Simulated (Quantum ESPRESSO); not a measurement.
# Angle-resolved view of monolayer H-MoTe2, part 4 of 5

Aim: the bands that angle-resolved photoemission would see on monolayer H-MoTe2, and the vacuum level. Spin–orbit coupling is left out of the bands unless a step names it.

Quantum ESPRESSO 7.5; DFT, PBEsol, plane waves, ultrasoft GBRV pseudopotentials, scalar-relativistic.

So far, gap on the k-mesh (eV): step 3 (relaxation) 1.13; step 4 (self-consistent run) 1.13.

### Step 6. Bands by layer

The bands are solved at chosen points on the fixed potential, and their plane-wave coefficients give each state's share by layer.

Contents of bands.in:

```
&control
  calculation = 'bands'
  prefix = 'pes'
  outdir = './tmp'
  pseudo_dir = './pp'
  verbosity = 'high'
/
&system
  ibrav = 0
  nat = 3
  ntyp = 2
  ecutwfc = 40.0
  ecutrho = 200.0
  occupations = 'smearing'
  nbnd = 21
  smearing = 'fd'
  degauss = 0.00147
/
&electrons
  conv_thr = 1.8e-08
  mixing_beta = 0.3
  electron_maxstep = 120
  mixing_mode = 'local-TF'
  diago_full_acc = .true.
/
ATOMIC_SPECIES
Te 127.6000 te_pbesol_v1.uspp.F.UPF
Mo 95.9500 mo_pbesol_v1.uspp.F.UPF
CELL_PARAMETERS angstrom
 3.518199740 0.000000000 0.000000000
 -1.759099870 3.046848930 0.000000000
 0.000000000 0.000000000 18.605186640
ATOMIC_POSITIONS crystal
Te 0.666666670 0.333333330 0.596525710
Mo 0.333333330 0.666666670 0.500000000
Te 0.666666670 0.333333330 0.403474290
K_POINTS crystal
48
 0.33333333 0.33333333 0.00000000 1
 0.31666667 0.31666667 0.00000000 1
 0.30000000 0.30000000 0.00000000 1
 0.28333333 0.28333333 0.00000000 1
 0.26666667 0.26666667 0.00000000 1
 0.25000000 0.25000000 0.00000000 1
 ! [... 40 more points ...]
 0.36666667 0.26666667 0.00000000 1
 0.35000000 0.30000000 0.00000000 1
```

On the command line:

```
$ OMP_NUM_THREADS=1 mpirun -n 4 pw.x -nk 4 -in bands.in > bands.out
```

The log of the run:

```text
[banner, memory and clock lines left out]
Program PWSCF v.7.5 starts

          URL

     Atomic positions and unit cell read from directory:
     ./tmp/pes.save/

     Message from routine setup:
     using ibrav=0 with symmetry is DISCOURAGED, use correct ibrav instead

     G-vector sticks info

     bravais-lattice index     =            0
     lattice parameter (alat)  =       6.6484  a.u.
     unit-cell volume          =    1345.8667 (a.u.)^3
     number of atoms/cell      =            3
     number of atomic types    =            2
     number of electrons       =        26.00
     number of Kohn-Sham states=           21
     kinetic-energy cutoff     =      40.0000  Ry
     charge density cutoff     =     200.0000  Ry
     Exchange-correlation= SLA  PW   PSX  PSC
                           (   1   4  10   8   0   0   0)

     celldm(1)=   6.648434  celldm(2)=   0.000000  celldm(3)=   0.000000
     celldm(4)=   0.000000  celldm(5)=   0.000000  celldm(6)=   0.000000

     crystal axes: (cart. coord. in units of alat)
               a(1) = (   1.000000   0.000000   0.000000 )
               a(2) = (  -0.500000   0.866025   0.000000 )
               a(3) = (   0.000000   0.000000   5.288269 )

     reciprocal axes: (cart. coord. in units 2 pi/alat)
               b(1) = (  1.000000  0.577351 -0.000000 )
               b(2) = (  0.000000  1.154701  0.000000 )
               b(3) = (  0.000000 -0.000000  0.189098 )

     PseudoPot. # 1 for Te read from file:
     ./pp/te_pbesol_v1.uspp.F.UPF
     Pseudo is Ultrasoft + core correction, Zval =  6.0
     Generated by new atomic code, or converted to UPF format
     Using radial grid of  891 points,  5 beta functions with:
                l(1) =   0
                l(2) =   0
                l(3) =   1
                l(4) =   1
                l(5) =   2
     Q(r) pseudized with  6 coefficients,  rinner =    1.800   1.800   1.800
                                                       1.800   1.800

     PseudoPot. # 2 for Mo read from file:
     ./pp/mo_pbesol_v1.uspp.F.UPF
     Pseudo is Ultrasoft + core correction, Zval = 14.0
     Generated by new atomic code, or converted to UPF format
     Using radial grid of  889 points,  6 beta functions with:
                l(1) =   0
                l(2) =   0
                l(3) =   1
                l(4) =   1
                l(5) =   2
                l(6) =   2
     Q(r) pseudized with  6 coefficients,  rinner =    1.000   1.000   1.000
                                                       1.000   1.000

     atomic species   valence    mass     pseudopotential
     Te                6.00   127.60000     Te( 1.00)
     Mo               14.00    95.95000     Mo( 1.00)

     12 Sym. Ops. (no inversion) found

                                    s                        frac. trans.

      isym =  1     identity

 cryst.   s( 1) = (     1          0          0      )
                  (     0          1          0      )
                  (     0          0          1      )

 cart.    s( 1) = (  1.0000000 -0.0000000  0.0000000 )
                  (  0.0000000  1.0000000  0.0000000 )
                  (  0.0000000  0.0000000  1.0000000 )

      isym =  2     180 deg rotation - cart. axis [0,1,0]

 cryst.   s( 2) = (    -1          0          0      )
                  (     1          1          0      )
                  (     0          0         -1      )

 cart.    s( 2) = ( -1.0000000  0.0000000  0.0000000 )
                  (  0.0000000  1.0000000  0.0000000 )
                  (  0.0000000  0.0000000 -1.0000000 )

      isym =  3     120 deg rotation - cryst. axis [0,0,1]

 cryst.   s( 3) = (     0          1          0      )
                  (    -1         -1          0      )
                  (     0          0          1      )

 cart.    s( 3) = ( -0.5000000 -0.8660258  0.0000000 )
                  (  0.8660250 -0.5000000  0.0000000 )
                  (  0.0000000  0.0000000  1.0000000 )

      isym =  4     120 deg rotation - cryst. axis [0,0,-1]

 cryst.   s( 4) = (    -1         -1          0      )
                  (     1          0          0      )
                  (     0          0          1      )

 cart.    s( 4) = ( -0.5000000  0.8660258  0.0000000 )
                  ( -0.8660250 -0.5000000  0.0000000 )
                  (  0.0000000  0.0000000  1.0000000 )

      isym =  5     180 deg rotation - cryst. axis [1,-1,0]

 cryst.   s( 5) = (     0         -1          0      )
[...]
cart.    s( 5) = (  0.5000000 -0.8660258  0.0000000 )
[...]
isym =  6     180 deg rotation - cryst. axis [2,1,0]

 cryst.   s( 6) = (     1          1          0      )
[...]
cart.    s( 6) = (  0.5000000  0.8660258  0.0000000 )
[...]
isym =  7     inv. 180 deg rotation - cart. axis [0,0,1]

 cryst.   s( 7) = (     1          0          0      )
[...]
cart.    s( 7) = (  1.0000000 -0.0000000  0.0000000 )
[...]
isym =  8     inv. 180 deg rotation - cart. axis [1,0,0]

 cryst.   s( 8) = (    -1          0          0      )
[...]
cart.    s( 8) = ( -1.0000000  0.0000000  0.0000000 )
[...]
isym =  9     inv.  60 deg rotation - cryst. axis [0,0,1]

 cryst.   s( 9) = (    -1         -1          0      )
[...]
cart.    s( 9) = ( -0.5000000  0.8660258  0.0000000 )
[...]
isym = 10     inv.  60 deg rotation - cryst. axis [0,0,-1]

 cryst.   s(10) = (     0          1          0      )
[...]
cart.    s(10) = ( -0.5000000 -0.8660258  0.0000000 )
[...]
isym = 11     inv. 180 deg rotation - cryst. axis [0,1,0]

 cryst.   s(11) = (     1          1          0      )
                  (     0         -1          0      )
                  (     0          0          1      )

 cart.    s(11) = (  0.5000000  0.8660258  0.0000000 )
                  (  0.8660250 -0.5000000  0.0000000 )
                  (  0.0000000  0.0000000  1.0000000 )

      isym = 12     inv. 180 deg rotation - cryst. axis [1,1,0]

 cryst.   s(12) = (     0         -1          0      )
                  (    -1          0          0      )
                  (     0          0          1      )

 cart.    s(12) = (  0.5000000 -0.8660258  0.0000000 )
                  ( -0.8660250 -0.5000000  0.0000000 )
                  (  0.0000000  0.0000000  1.0000000 )

   Cartesian axes

     site n.     atom                  positions (alat units)
         1        Te     tau(   1) = (   0.5000000   0.2886750   3.1545884  )
[...]
k(   10) = (   0.1833333   0.3175428   0.0000000), wk =   0.0416667
        k(   11) = (   0.1666667   0.2886753   0.0000000), wk =   0.0416667
        k(   12) = (   0.1500000   0.2598077   0.0000000), wk =   0.0416667
        k(   13) = (   0.1333333   0.2309402   0.0000000), wk =   0.0416667
        k(   14) = (   0.1166667   0.2020727   0.0000000), wk =   0.0416667
        k(   15) = (   0.1000000   0.1732052   0.0000000), wk =   0.0416667
        k(   16) = (   0.0833333   0.1443376   0.0000000), wk =   0.0416667
[...]
cryst. coord.
[...]
k(   41) = (   0.4666667   0.0666667   0.0000000), wk =   0.0416667
        k(   42) = (   0.4500000   0.1000000   0.0000000), wk =   0.0416667
        k(   43) = (   0.4333333   0.1333333   0.0000000), wk =   0.0416667
        k(   44) = (   0.4166667   0.1666667   0.0000000), wk =   0.0416667
        k(   45) = (   0.4000000   0.2000000   0.0000000), wk =   0.0416667
        k(   46) = (   0.3833333   0.2333333   0.0000000), wk =   0.0416667
        k(   47) = (   0.3666667   0.2666667   0.0000000), wk =   0.0416667
        k(   48) = (   0.3500000   0.3000000   0.0000000), wk =   0.0416667

     Dense  grid:    64137 G-vectors     FFT dimensions: (  30,  30, 160)

     Smooth grid:    46179 G-vectors     FFT dimensions: (  27,  27, 144)

     Dynamical RAM for                 wfc:       1.84 MB

     Dynamical RAM for     wfc (w. buffer):       1.84 MB

     Dynamical RAM for           str. fact:       1.96 MB

     Dynamical RAM for           local pot:       0.00 MB

     Dynamical RAM for          nlocal pot:       3.86 MB

     Dynamical RAM for                qrad:       2.27 MB

     Dynamical RAM for          rho,v,vnew:       6.23 MB

     Dynamical RAM for           G-vectors:       4.02 MB

     Dynamical RAM for          h,s,v(r/c):       0.08 MB

     Dynamical RAM for          <psi|beta>:       0.01 MB

     Dynamical RAM for                 psi:       3.68 MB

     Dynamical RAM for                hpsi:       3.68 MB

     Dynamical RAM for                spsi:       3.68 MB

     Dynamical RAM for      wfcinit/wfcrot:       3.70 MB

     Dynamical RAM for           addusdens:      46.73 MB

     The potential is recalculated from file :
     ./tmp/pes.save/charge-density

     negative rho (up, down):  2.254E-03 0.000E+00
     Starting wfcs are   21 randomized atomic wfcs

     Band Structure Calculation
     Davidson diagonalization with overlap

     Computing kpt #:     1  of    12 on this pool

     Computing kpt #:     2  of    12 on this pool

     Computing kpt #:     3  of    12 on this pool

     Computing kpt #:     4  of    12 on this pool

     Computing kpt #:     5  of    12 on this pool

     Computing kpt #:     6  of    12 on this pool

     Computing kpt #:     7  of    12 on this pool

     Computing kpt #:     8  of    12 on this pool

     Computing kpt #:     9  of    12 on this pool

     Computing kpt #:    10  of    12 on this pool

     Computing kpt #:    11  of    12 on this pool

     Computing kpt #:    12  of    12 on this pool

     ethr =  6.92E-11,  avg # of iterations = 54.9

     End of band structure calculation

          k = 0.3333 0.5774 0.0000 (  5775 PWs)   bands (ev):

   -60.0005 -34.1709 -34.1679 -34.1505  -9.7967  -9.5737  -4.0384  -3.8833
    -3.3205  -2.4306  -2.3667  -1.1495   0.6083   1.7395   2.4322   3.2052
     4.7881   5.6735   5.7179   7.9558   9.0512

          k = 0.3167 0.5485 0.0000 (  5753 PWs)   bands (ev):

   -60.0006 -34.1710 -34.1697 -34.1479  -9.8100  -9.5830  -4.0276  -3.9501
    -3.2219  -2.4251  -2.3655  -1.1371   0.5869   1.7648   2.4478   3.1617
     4.7654   5.5547   5.9130   7.9211   8.9240

          k = 0.3000 0.5196 0.0000 (  5739 PWs)   bands (ev):

   -60.0007 -34.1728 -34.1714 -34.1425  -9.8531  -9.6127  -4.0569  -3.9888
    -3.0155  -2.4129  -2.3659  -1.0969   0.5271   1.8341   2.4877   3.0337
     4.7006   5.5420   6.1562   7.8400   8.6107

          k = 0.2833 0.4907 0.0000 (  5755 PWs)   bands (ev):

   -60.0010 -34.1752 -34.1721 -34.1362  -9.9288  -9.6640  -4.1285  -3.9143
    -2.7810  -2.3975  -2.3664  -1.0277   0.4451   1.9267   2.5415   2.8458
     4.6032   5.6360   6.4292   7.7426   8.2423

          k = 0.2667 0.4619 0.0000 (  5753 PWs)   bands (ev):

   -60.0013 -34.1760 -34.1731 -34.1295 -10.0369  -9.7365  -4.1455  -3.8000
    -2.5881  -2.3786  -2.3250  -0.9328   0.3598   2.0158   2.5983   2.6364
     4.4878   5.8096   6.7260   7.6352   7.8815

          k = 0.2500 0.4330 0.0000 (  5759 PWs)   bands (ev):

   -60.0018 -34.1751 -34.1745 -34.1228 -10.1741  -9.8281  -4.1064  -3.6450
    -2.5537  -2.3533  -2.1381  -0.8185   0.2852   2.0672   2.4529   2.6469
     4.3713   6.0400   7.0035   7.5038   7.5845

          k = 0.2333 0.4041 0.0000 (  5751 PWs)   bands (ev):

   -60.0023 -34.1761 -34.1723 -34.1162 -10.3351  -9.9354  -4.0177  -3.4517
    -2.6088  -2.3174  -1.8824  -0.6928   0.2271   2.0308   2.3612   2.6769
     4.2704   6.3037   7.0247   7.3315   7.5596

          k = 0.2167 0.3753 0.0000 (  5757 PWs)   bands (ev):

   -60.0030 -34.1780 -34.1676 -34.1098 -10.5131 -10.0543  -3.8922  -3.2255
    -2.6927  -2.2661  -1.6196  -0.5636   0.1821   1.9330   2.3564   2.6814
     4.1972   6.5059   6.8823   7.1172   7.5606

          k = 0.2000 0.3464 0.0000 (  5769 PWs)   bands (ev):

[...]
4.1554   6.3699   6.8763   7.0706   7.3532

          k = 0.1833 0.3175 0.0000 (  5761 PWs)   bands (ev):

[...]
4.1390   6.1200   6.6264   7.0796   7.4366

          k = 0.1667 0.2887 0.0000 (  5739 PWs)   bands (ev):

[...]
4.1360   5.8722   6.3798   6.8529   7.7767

          k = 0.1500 0.2598 0.0000 (  5735 PWs)   bands (ev):

[...]
4.1329   5.6414   6.1446   6.6383   8.0871

          k = 0.1333 0.2309 0.0000 (  5733 PWs)   bands (ev):

[...]
4.1193   5.4312   5.9255   6.4424   8.0416

          k = 0.1167 0.2021 0.0000 (  5751 PWs)   bands (ev):

[...]
4.0894   5.2433   5.7263   6.2666   7.8790

          k = 0.1000 0.1732 0.0000 (  5757 PWs)   bands (ev):

[...]
4.0430   5.0785   5.5497   6.1108   7.7266

          k = 0.0833 0.1443 0.0000 (  5773 PWs)   bands (ev):

[...]
3.9839   4.9370   5.3980   5.9746   7.5912

[...]
k = 0.4667 0.3464 0.0000 (  5750 PWs)   bands (ev):

[...]
4.0192   4.5952   7.0116   7.4150   7.4171

          k = 0.4500 0.3753 0.0000 (  5746 PWs)   bands (ev):

[...]
4.0879   4.6898   7.3282   7.6697   7.7019

          k = 0.4333 0.4041 0.0000 (  5728 PWs)   bands (ev):

[...]
4.2066   4.7983   7.4315   7.9282   8.1399

          k = 0.4167 0.4330 0.0000 (  5752 PWs)   bands (ev):

[...]
4.3406   4.9159   7.5182   7.6889   8.1654

          k = 0.4000 0.4619 0.0000 (  5740 PWs)   bands (ev):

   -60.0010 -34.1843 -34.1723 -34.1261  -9.9274  -9.6711  -4.4543  -4.0025
    -2.7371  -2.2530  -1.9160  -1.0596   0.4467   1.9723   2.7934   2.8053
     4.4762   5.0425   7.2042   7.6148   8.3732

          k = 0.3833 0.4907 0.0000 (  5752 PWs)   bands (ev):

   -60.0008 -34.1795 -34.1717 -34.1339  -9.8797  -9.6349  -4.2941  -4.0060
    -2.8155  -2.3364  -2.1899  -1.0863   0.4929   1.8969   2.6255   2.9439
     4.6002   5.1807   6.7365   7.7216   8.5773

          k = 0.3667 0.5196 0.0000 (  5752 PWs)   bands (ev):

   -60.0007 -34.1745 -34.1713 -34.1415  -9.8379  -9.6037  -4.1226  -4.0174
    -3.0006  -2.3928  -2.3228  -1.1155   0.5449   1.8217   2.5129   3.0715
     4.7002   5.3334   6.3127   7.8302   8.7794

          k = 0.3500 0.5485 0.0000 (  5752 PWs)   bands (ev):

   -60.0006 -34.1710 -34.1700 -34.1477  -9.8081  -9.5819  -4.0313  -3.9619
    -3.2158  -2.4225  -2.3609  -1.1396   0.5895   1.7629   2.4510   3.1673
     4.7654   5.5032   5.9571   7.9195   8.9605

     XML data file, pseudopotentials, collected wavefunctions

                                        0.00s GPU  (     606 calls)
```

It took 23 s on 4 MPI ranks of Arm Neoverse V2, shared host.

A(k,E), total over k along the path and E. Zero: valence-band maximum.

Ten even steps from '0' (0.01 eV⁻¹) to '9' (4.80 eV⁻¹), each cell a mean:
```
123210000123442101122255433321
000122233348985332211234531000
100000001365456420013210021001
232111124630002545520000003432
334655665100000133234433443233
233333320000000001233333323332
100000000000000000000000000001
110000000000000000000000000011
223322111122222110001233333322
000013566567776655554333200000
001232234542224566543211231000
332013113369997312333333344333
000131234531002540012333322200
556643353000000035100000013555
234335410000000001542333333332
320131100000000000133100000023
543333232000000013332321122235
223200001232223210002211112432
000000000000000000000133332000
000000000000000000000000000000
000000000000000000000000000000
000000000000000000000000000000
```
Columns: k along the path (Å⁻¹) from 0 to 2.82; rows upwards: E (eV) from -7.20 to 4.11.

A(k,E), top over k along the path and E. Zero: valence-band maximum.

Ten even steps from '0' (0.00 eV⁻¹) to '9' (1.69 eV⁻¹), each cell a mean:
```
111100000012321001112244321111
000012222348985332211123421000
000000001365456420012100021000
011110013530002534310000002210
222223344100000032222111110122
000112220000000001111100000000
000000000000000000000000000000
000000000000000000000000000000
001110000111111100000222211100
000012444333333343222111100000
001221121211111234432110120000
221002111124443101122222233222
000120122310001320001111112100
455532231000000013100000012455
233234310000000001332222222222
320121000000000000023000000013
433322111000000011121322222234
122100000111111110001111112331
000000000000000000000122222000
000000000000000000000000000000
000000000000000000000000000000
000000000000000000000000000000
```
Columns: k along the path (Å⁻¹) from 0 to 2.82; rows upwards: E (eV) from -7.20 to 4.11.

(Continued in part 5 of 5.)

[Logs are printed without paths, hosts, clocks, repeated set-up lines and the standing remarks that a program may print on its own settings, such as how far it seeks lower states.]

[Hosts, paths, dates, database ids (printed as entryN), source tags and the programs' standing remarks are cut or masked in the printed files.]

[Maps of the electrostatic potential energy from the unnamed code leave out the sawtooth potential of an applied field or a dipole correction, so their vacuum need not be flat; work functions include it.]
